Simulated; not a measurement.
## V_F in CsHgF3 (Pm-3m): charge-transition levels and formation energies

Aim: at which Fermi levels does V_F in CsHgF3 (Pm-3m) change its charge? The model is a cell of 40 host atoms with 1 F taken out.

Method: place-levels on PBEsol runs: charge-transition levels and formation energies with image-charge correction and potential alignment at the atomic sites.

### 1. The starting structure

The cell holds 39 atoms: 8 Cs, 8 Hg and 23 F. Its edges and angles: a = 9.143 Å, b = 9.143 Å, c = 9.143 Å, α = 90.0°, β = 90.0°, γ = 90.0°. It derives from CsHgF3 (space group Pm-3m). Nearest the centre at fractional (0.250, 0.500, 0.250): Hg2 at 2.29 Å, Hg12 at 2.29 Å, F13 at 3.23 Å, F3 at 3.23 Å, F9 at 3.23 Å, Cs11 at 3.23 Å, F4 at 3.23 Å, Cs15 at 3.23 Å.

Structure file:

```xyz
39
Lattice="9.1429 0.0000 0.0000 0.0000 9.1429 0.0000 0.0000 0.0000 9.1429" Properties=species:S:1:pos:R:3 pbc="T T T"
Cs    0.0000    0.0000    0.0000
Hg    2.2857    2.2857    2.2857
F     0.0000    2.2857    2.2857
F     2.2857    2.2857    0.0000
F     2.2857    0.0000    2.2857
Cs    0.0000    0.0000    4.5715
Hg    2.2857    2.2857    6.8572
F     0.0000    2.2857    6.8572
F     2.2857    2.2857    4.5715
F     2.2857    0.0000    6.8572
Cs    0.0000    4.5715    0.0000
Hg    2.2857    6.8572    2.2857
F     0.0000    6.8572    2.2857
F     2.2857    6.8572    0.0000
Cs    0.0000    4.5715    4.5715
Hg    2.2857    6.8572    6.8572
F     0.0000    6.8572    6.8572
F     2.2857    6.8572    4.5715
F     2.2857    4.5715    6.8572
Cs    4.5715    0.0000    0.0000
Hg    6.8572    2.2857    2.2857
F     4.5715    2.2857    2.2857
F     6.8572    2.2857    0.0000
F     6.8572    0.0000    2.2857
Cs    4.5715    0.0000    4.5715
Hg    6.8572    2.2857    6.8572
F     4.5715    2.2857    6.8572
F     6.8572    2.2857    4.5715
F     6.8572    0.0000    6.8572
Cs    4.5715    4.5715    0.0000
Hg    6.8572    6.8572    2.2857
F     4.5715    6.8572    2.2857
F     6.8572    6.8572    0.0000
F     6.8572    4.5715    2.2857
Cs    4.5715    4.5715    4.5715
Hg    6.8572    6.8572    6.8572
F     4.5715    6.8572    6.8572
F     6.8572    6.8572    4.5715
F     6.8572    4.5715    6.8572
```

Known beforehand: the electronic dielectric constant, 3.33, and the static one, 15.26, computed on the host (DFPT, PBEsol).

The cell's shortest repeat is 9.1 Å.

### 2. Charge states

Levels follow from differences of total energies between charge states, each relaxed by itself.

The atoms start from small random displacements, which break the site symmetry. Forces are taken at the zone centre alone. The cell holds 1 electron more than the neutral one, with a uniform background that keeps it neutral on the whole.

One state's input; the others differ in charge, spin, start and seed, and in occupations where the table says so.

File qm1.relax/input.yaml:

```yaml
crystal:
  lattice:
    - [4.57145785, 0.0, 0.0]
    - [0.0, 4.57145785, 0.0]
    - [0.0, 0.0, 4.57145785]
  atoms:
    - { symbol: Cs, position: [0.0, 0.0, 0.0] }
    - { symbol: Hg, position: [0.5, 0.5, 0.5] }
    - { symbol: F, position: [0.0, 0.5, 0.5] }
    - { symbol: F, position: [0.5, 0.5, 0.0] }
    - { symbol: F, position: [0.5, 0.0, 0.5] }
  supercell: [2, 2, 2]
  defects: [{ vacancy: 14 }]
total_charge: -1
basis:
  ecutwfc: 420
  xc_grid: 2
hamiltonian:
  xc: pbesol
kpoints:
  mp_grid: { grid: [1, 1, 1] }
scf:
  occupations: { method: fixed }
  max_iter: 80
output:
  forces: true
  charged_corrections: { epsilon: 3.33, static_epsilon: 15.26 }
relax:
  f_tol: 0.02
  max_steps: 80
  random_displacement: { seed: 1327 }
checkpoint:
  write: "../qm1.relax.run"
  compress: false
  write_wavefunctions: true
  write_every: 100000
```

Command:

```console
$ dft run input.yaml --threads 4 --pin off --max-ram 6594MiB --backend cpu --events-out ev --progress --plain --runs-dir out
```

The relaxed structure is kept and the sampling changed to a 2×2×2 shifted mesh.

The run of this state that the levels use, under PBEsol:

File qm1.point/input.yaml:

```yaml
crystal:
  checkpoint: "../qm1.relax.run"
  host: checkpoint
total_charge: -1
basis:
  ecutwfc: 420
  xc_grid: 2
hamiltonian:
  xc: pbesol
kpoints:
  mp_grid: { grid: [2, 2, 2], shift: [0.5, 0.5, 0.5] }
scf:
  occupations: { method: fermi_dirac, width: 0.01 }
  max_iter: 80
output:
  forces: true
  eigenvalues: true
  charged_corrections:
    epsilon: 3.33
    static_epsilon: 15.26
    defect_position: [0.25, 0.5, 0.25]
  eigenstates: { localisation: true }
  populations: true
  band_densities: [{ bands: [v1, v1] }, { bands: [c1, c1] }]
  write_density: true
  write_potential: true
  volumetric_format: npy
checkpoint:
  read: "../qm1.relax.run"
  write: "../qm1.point.run"
  compress: false
  write_wavefunctions: false
  write_every: 100000
```

Relaxations under PBEsol at the zone centre alone; times on 4 threads of Arm Neoverse V2, shared host:

| charge | moment (μB) | occupations | outcome | steps | largest displacement against the far atoms (Å) | time |
| --- | --- | --- | --- | --- | --- | --- |
| −1 | 0 | fixed | converged | 4 | 0.17 | 15 s |
| 0 | 1 | fixed | converged | 11 | 0.19 | 87 s |
| +1 | 0 | fixed | converged | 13 | 0.20 | 50 s |

Single points under PBEsol at a 2×2×2 shifted mesh; times on 4 threads of Arm Neoverse V2, shared host:

| charge | moment (μB) | occupations | outcome | time |
| --- | --- | --- | --- | --- |
| −1 | 0 | fermi-dirac | converged | 53 s |
| 0 | 1 | fermi-dirac | converged | 2.1 min |
| +1 | 0 | fermi-dirac | converged | 52 s |

Distances (Å) from the ideal centre to the nearest atoms after relaxation with PBEsol:

| charge | moment (μB) | 1. | 2. | 3. | 4. | 5. | 6. |
| --- | --- | --- | --- | --- | --- | --- | --- |
| −1 | 0 | Hg 2.21 | Hg 2.22 | F 3.08 | F 3.09 | F 3.09 | F 3.09 |
| 0 | 1 | Hg 2.24 | Hg 2.26 | F 3.06 | F 3.07 | F 3.08 | F 3.09 |
| +1 | 0 | Hg 2.26 | Hg 2.27 | F 3.05 | F 3.06 | F 3.06 | F 3.06 |

### 3. Placing the levels, PBEsol

A charged cell interacts with its images and the background, and its potential has another zero than the host's. place-levels removes the first by a point-charge model, screened by the static dielectric constant since the ions have relaxed around the charge, and the second by comparing potentials at atoms far from the defect.

The host is a run of the defect-free crystal in the same cutoffs, grids and k-points, so that basis and sampling errors cancel in part in the differences. The host is run in a cell of 5 atoms on a matching mesh. Its band edges are searched through the zone by a band path, so the gap is smaller than, or equal to, that on the mesh. Chemical potentials are energies per atom of F (F2 molecule), run with the same functional and cutoff.

File levels.point.yaml:

```yaml
host:
  run: host.point.run
states: [qm1.point.run, q0_M1.point.run, qp1.point.run]
geometry_from:
  qm1.point.run: qm1.relax.run
  q0_M1.point.run: q0_M1.relax.run
  qp1.point.run: qp1.relax.run
chemical_potentials:
  F:
    energy: -797.642924
    dataset: <sha256 of the dataset>
```

Command:

```console
$ dft place-levels levels.point.yaml -- --threads 4 --pin off --max-ram 6594MiB
```

Numbers of over 12 decimals in the logs are rounded to 6 here.

The program printed:

```text
[... repeated set-up lines and file paths are left out, and long positions are rounded to six places ...]
(+1/0) 0.572 eV above the valence edge (+1.358 eV without the band-filling correction), in the conduction band; not on the lower envelope
(0/-1) 0.529 eV above the valence edge (+1.223 eV without the band-filling correction), 0.000 eV under the conduction edge; not on the lower envelope
(+1/-1) 0.551 eV above the valence edge (+1.290 eV without the band-filling correction), in the conduction band: charges between them are lowest nowhere
formation energy of charge +1: +1.780 eV with the Fermi level at the valence edge
formation energy of charge 0: +2.352 eV with the Fermi level at the valence edge
formation energy of charge -1: +2.882 eV with the Fermi level at the valence edge
  edges by pbesol, gap 0.529 eV; the host is sampled to repeats of 25.86 Å
  the defect's cells are sampled to repeats of 25.86 Å, like sampling
  charge +1: -172459.8737 eV with its correction of -0.103 eV, at epsilon 15.26, aligned at sites: -0.2489 eV, mean over 25 atomic sites at or beyond 4.57 Å from the defect at [0.2500, 0.5000, 0.2500], with +0.000000 for the charge's moments and without [...]
  charge 0: +0.000 eV for its dipole among its images, +0.000 omitted
  charge -1: -172446.1005 eV with its correction of +0.070 eV, at epsilon 15.26, aligned at sites: +0.0760 eV, mean over 25 atomic sites at or beyond 4.57 Å from the defect at [0.2500, 0.5000, 0.2500], with +0.005239 for the charge's moments and without [...]
  of states[2] (qp1.point.run): how wide its charge is, is not read beside other atoms or cores, and a band state would take no correction. [...]
  of states[1] (q0_M1.point.run): a band-filling correction moves a carrier to the host's band edge, which changes its energy by -0.786 eV; its displacements don't fall off away from the defect: farther atoms stand 0.061 Å off the host's places. [...]
  of states[0] (qm1.point.run): how wide its charge is, is not read beside other atoms or cores, and a band state would take no correction. [...]
```

The job ended after 0.14 s (4 threads of Arm Neoverse V2, shared host).

Under PBEsol the gap is 0.53 eV, (+1/0) 0.57 (outside the gap) (with band filling), (0/−1) 0.53 (with band filling) eV.

Levels between the charges placed, in eV above the valence top:

|  | gap (eV) | (+1/0) | (0/−1) |
| --- | --- | --- | --- |
| PBEsol | 0.53 | 0.57 | 0.53 |

Corrections by state:

| charge | moment (μB) | image terms and alignment (eV) | band filling (eV) | ε used | over the lowest of its charge, as the program ranks them, band filling apart (eV) |
| --- | --- | --- | --- | --- | --- |
| +1 | 0.0 | -0.103 | - | 15.26 | 0.000 |
| 0 | 1.0 | 0.000 | -0.786 | - | 0.000 |
| −1 | 0.0 | 0.070 | -1.480 | 15.26 | 0.000 |

From the program's caveats on the states, each cut to its opening words:

- charge +1, −1: how wide its charge is, is not read beside other atoms or cores, and a band state would take no correction
- charge +1: its alignment with the host at atomic sites is doubtful: the mean over the far sites moves by -0.0764 eV from their farther parts to their nearer, more than [...]
- charge +1: the host's ions (past the first shell or, of a walk that freed a part, those that it held) aren't shown at rest: they stand up to 0.205 Å off their sites, 2.35 [...]
- charge +1, −1: its displacements don't fall off away from the defect: farther atoms stand 0.015 Å off the host's places
- charge 0 (1 μB): a band-filling correction moves a carrier to the host's band edge, which changes its energy by -0.786 eV
- charge 0 (1 μB): its displacements don't fall off away from the defect: farther atoms stand 0.061 Å off the host's places
- charge −1: a band-filling correction moves a carrier to the host's band edge, which changes its energy by -1.480 eV

Formation energies (eV), elemental references (Δμ(F) = 0.00 eV):

| charge | Fermi level at the valence top | at the conduction bottom |
| --- | --- | --- |
| +1 | 1.78 | 2.31 |
| 0 | 2.35 | 2.35 |
| −1 | 2.88 | 2.35 |

### 4. Effect of the sampling

The relaxations' own energies give the levels at their sampling, for comparison.

levels.relax_mesh.yaml is levels.point.yaml with these lines changed:

```diff
-  run: host.point.run
-states: [qm1.point.run, q0_M1.point.run, qp1.point.run]
-geometry_from:
-  qm1.point.run: qm1.relax.run
-  q0_M1.point.run: q0_M1.relax.run
-  qp1.point.run: qp1.relax.run
+  run: host.relax.run
+states: [qm1.relax.run, q0_M1.relax.run, qp1.relax.run]
```

Command:

```console
$ dft place-levels levels.relax_mesh.yaml -- --threads 4 --pin off --max-ram 6594MiB
```

The program printed:

```text
[...]
(+1/-1) 0.710 eV above the valence edge, in the conduction band: charges between them are lowest nowhere
formation energy of charge +1: +1.302 eV with the Fermi level at the valence edge
formation energy of charge 0: +2.044 eV with the Fermi level at the valence edge
formation energy of charge -1: +2.721 eV with the Fermi level at the valence edge
  edges by pbesol, gap 0.536 eV; the host is sampled to repeats of 9.14 Å
[... the lines on each state left out ...]
```

Wall time 0.08 s (4 threads of Arm Neoverse V2, shared host).

Levels between neighbouring charges, in eV above the valence top:

|  | gap (eV) | (+1/0) | (0/−1) |
| --- | --- | --- | --- |
| the zone centre alone | 0.54 | 0.74 | 0.68 |
| a 2×2×2 shifted mesh | 0.53 | 0.57 | 0.53 |

Going from the zone centre alone to a 2×2×2 shifted mesh moves formation energies against the elements by up to 0.48 eV; band-filling terms, which differ between samplings, are in these energies.

### 5. Placing the levels, LDA

LDA on the same structure is run to see how far the result rests on the functional, though not on the errors that semilocal functionals share; the sampling changes too, to the zone centre alone, so differences hold both changes.

qm1.lda/input.yaml, as its differences from qm1.point/input.yaml of step 2:

```diff
@@ -8,5 +8,5 @@
 hamiltonian:
-  xc: pbesol
+  xc: lda
 kpoints:
-  mp_grid: { grid: [2, 2, 2], shift: [0.5, 0.5, 0.5] }
+  mp_grid: { grid: [1, 1, 1] }
 scf:
@@ -27,5 +27,5 @@
   volumetric_format: npy
+  elf: true
 checkpoint:
-  read: "../qm1.relax.run"
-  write: "../qm1.point.run"
+  write: "../qm1.lda.run"
   compress: false
```

Elapsed: 6.7 s, on 4 threads; peak memory 0.82 GiB; 24 s of CPU time.

File levels.lda.yaml:

```yaml
host:
  run: host.lda.run
states: [qm1.lda.run, q0_M1.lda.run, qp1.lda.run]
geometry_from:
  qm1.lda.run: qm1.relax.run
  q0_M1.lda.run: q0_M1.relax.run
  qp1.lda.run: qp1.relax.run
chemical_potentials:
  F:
    energy: -790.693682
    dataset: <sha256 of the dataset>
```

Command:

```console
$ dft place-levels levels.lda.yaml -- --threads 4 --pin off --max-ram 6594MiB
```

The program printed:

```text
[...]
formation energy of charge +1: +1.443 eV with the Fermi level at the valence edge
formation energy of charge 0: +2.191 eV with the Fermi level at the valence edge
formation energy of charge -1: +2.873 eV with the Fermi level at the valence edge
  edges by lda, gap 0.449 eV; the host is sampled to repeats of 9.14 Å
[... the lines on each state left out ...]
```

Wall time 0.14 s (4 threads).

Under LDA the gap is 0.45 eV, (+1/0) 0.75 (outside the gap) (with band filling), (0/−1) 0.68 (outside the gap) (with band filling) eV.

### 6. Another choice

The levels are placed again with one choice changed, to see how much they rest on it.

levels.try0.yaml is levels.point.yaml with these lines changed:

```diff
+epsilon: 1.0001
+static_epsilon: 1.0001
```

Command:

```console
$ dft place-levels levels.try0.yaml -- --threads 4 --pin off --max-ram 6594MiB
```

The program printed:

```text
(+1/0) 0.030 eV beneath the valence edge, in the valence band
[...]
formation energy of charge +1: +3.168 eV with the Fermi level at the valence edge
formation energy of charge 0: +3.138 eV with the Fermi level at the valence edge
formation energy of charge -1: +3.668 eV with the Fermi level at the valence edge
  edges by pbesol, gap 0.529 eV; the host is sampled to repeats of 25.86 Å
[... the lines on each state left out ...]
```

Elapsed: 0.14 s, on 4 threads of Arm Neoverse V2, shared host.

The change: no screening of the image charge.

Levels in eV above the valence top; the changed ones are not the defect's:

|  | gap (eV) | (+1/0) | (0/−1) |
| --- | --- | --- | --- |
| changed | 0.53 | -0.03 | 0.53 |
| as set up | 0.53 | 0.57 | 0.53 |

The largest shift is 0.60 eV, band-filling terms included.

### 7. The ladder

Levels between neighbouring charges, in eV above each run's own valence top:

|  | gap (eV) | (+1/0) | (0/−1) | CPU time a state at this stage (restarts are quicker than cold starts) |
| --- | --- | --- | --- | --- |
| PBEsol, 2×2×2 shifted mesh | 0.53 | 0.57 | 0.53 | 4.9 min |
| LDA on PBEsol structures, zone centre alone | 0.45 | 0.75 | 0.68 | 42 s |

### 8. Results

| Property | Result |
| --- | --- |
| gap of the host | 0.53 eV (PBEsol) |
| level (plus 1/0) | 0.57 eV above the valence top, past the conduction bottom, not a change between lowest states (1.36 eV above the valence top without the band-filling term) |
| level (0/minus 1) | 0.53 eV above the valence top, at the conduction bottom, not a change between lowest states (1.22 eV above the valence top without the band-filling term) |
| lowest of the charges placed, just above the valence top (0.02 eV) | +1 |
| lowest of the charges placed, just below the conduction bottom (0.02 eV) | +1 |
| lowest formation energy at mid-gap of the charges run, elemental references | 2.05 eV |

In words: Of the charges placed (−1, 0 and +1), +1 is the lowest from 0.02 eV above the valence top to 0.02 eV below the conduction bottom, a gap of 0.53 eV. Charges above +1 were not placed, so these runs say nothing of levels that involve them. States placed: +1 at 0 μB; 0 at 1 μB; −1 at 0 μB. Other spin states or structures, where not listed, weren't placed. The program finds carriers beyond a band edge of the host and adds a band-filling term at charge −1 (-1.48 eV) and 0 (-0.79 eV); steps to such a charge show no bound level, and a defect level inside a band would be read the same way. Going from the zone centre alone to a 2×2×2 shifted mesh moves formation energies against the elements by up to 0.48 eV; band-filling terms, which differ between samplings, are in these energies. The program doubts the alignment of potentials for at least one state, a sign that the cell is small. Keep in mind: PBEsol makes the gap too small and tends to spread out bound carriers; where a gas molecule sets a chemical potential or the host's formation energy, its binding is uncorrected; spin–orbit coupling, which can matter with heavy atoms, is left out; force components of up to 0.15 eV/Å remain in a run at the final settings.

[Logs are printed without paths, hosts, clocks, repeated set-up lines and the standing remarks that a program may print on its own settings, such as how far it seeks lower states.]

[Hosts, paths, dates, database ids (printed as entryN), source tags and the programs' standing remarks are cut or masked in the printed files.]

[Where a table of states has a column of steps, it counts the stored structures, which are thinned; the runs took as many ionic steps or more.]

[A defect's name tells the site on which it was built; relaxed atoms can leave that site.]

[For some hosts the program warned that the k-mesh of the response run may be too coarse for force constants and the static dielectric constant; such warnings are not shown here.]
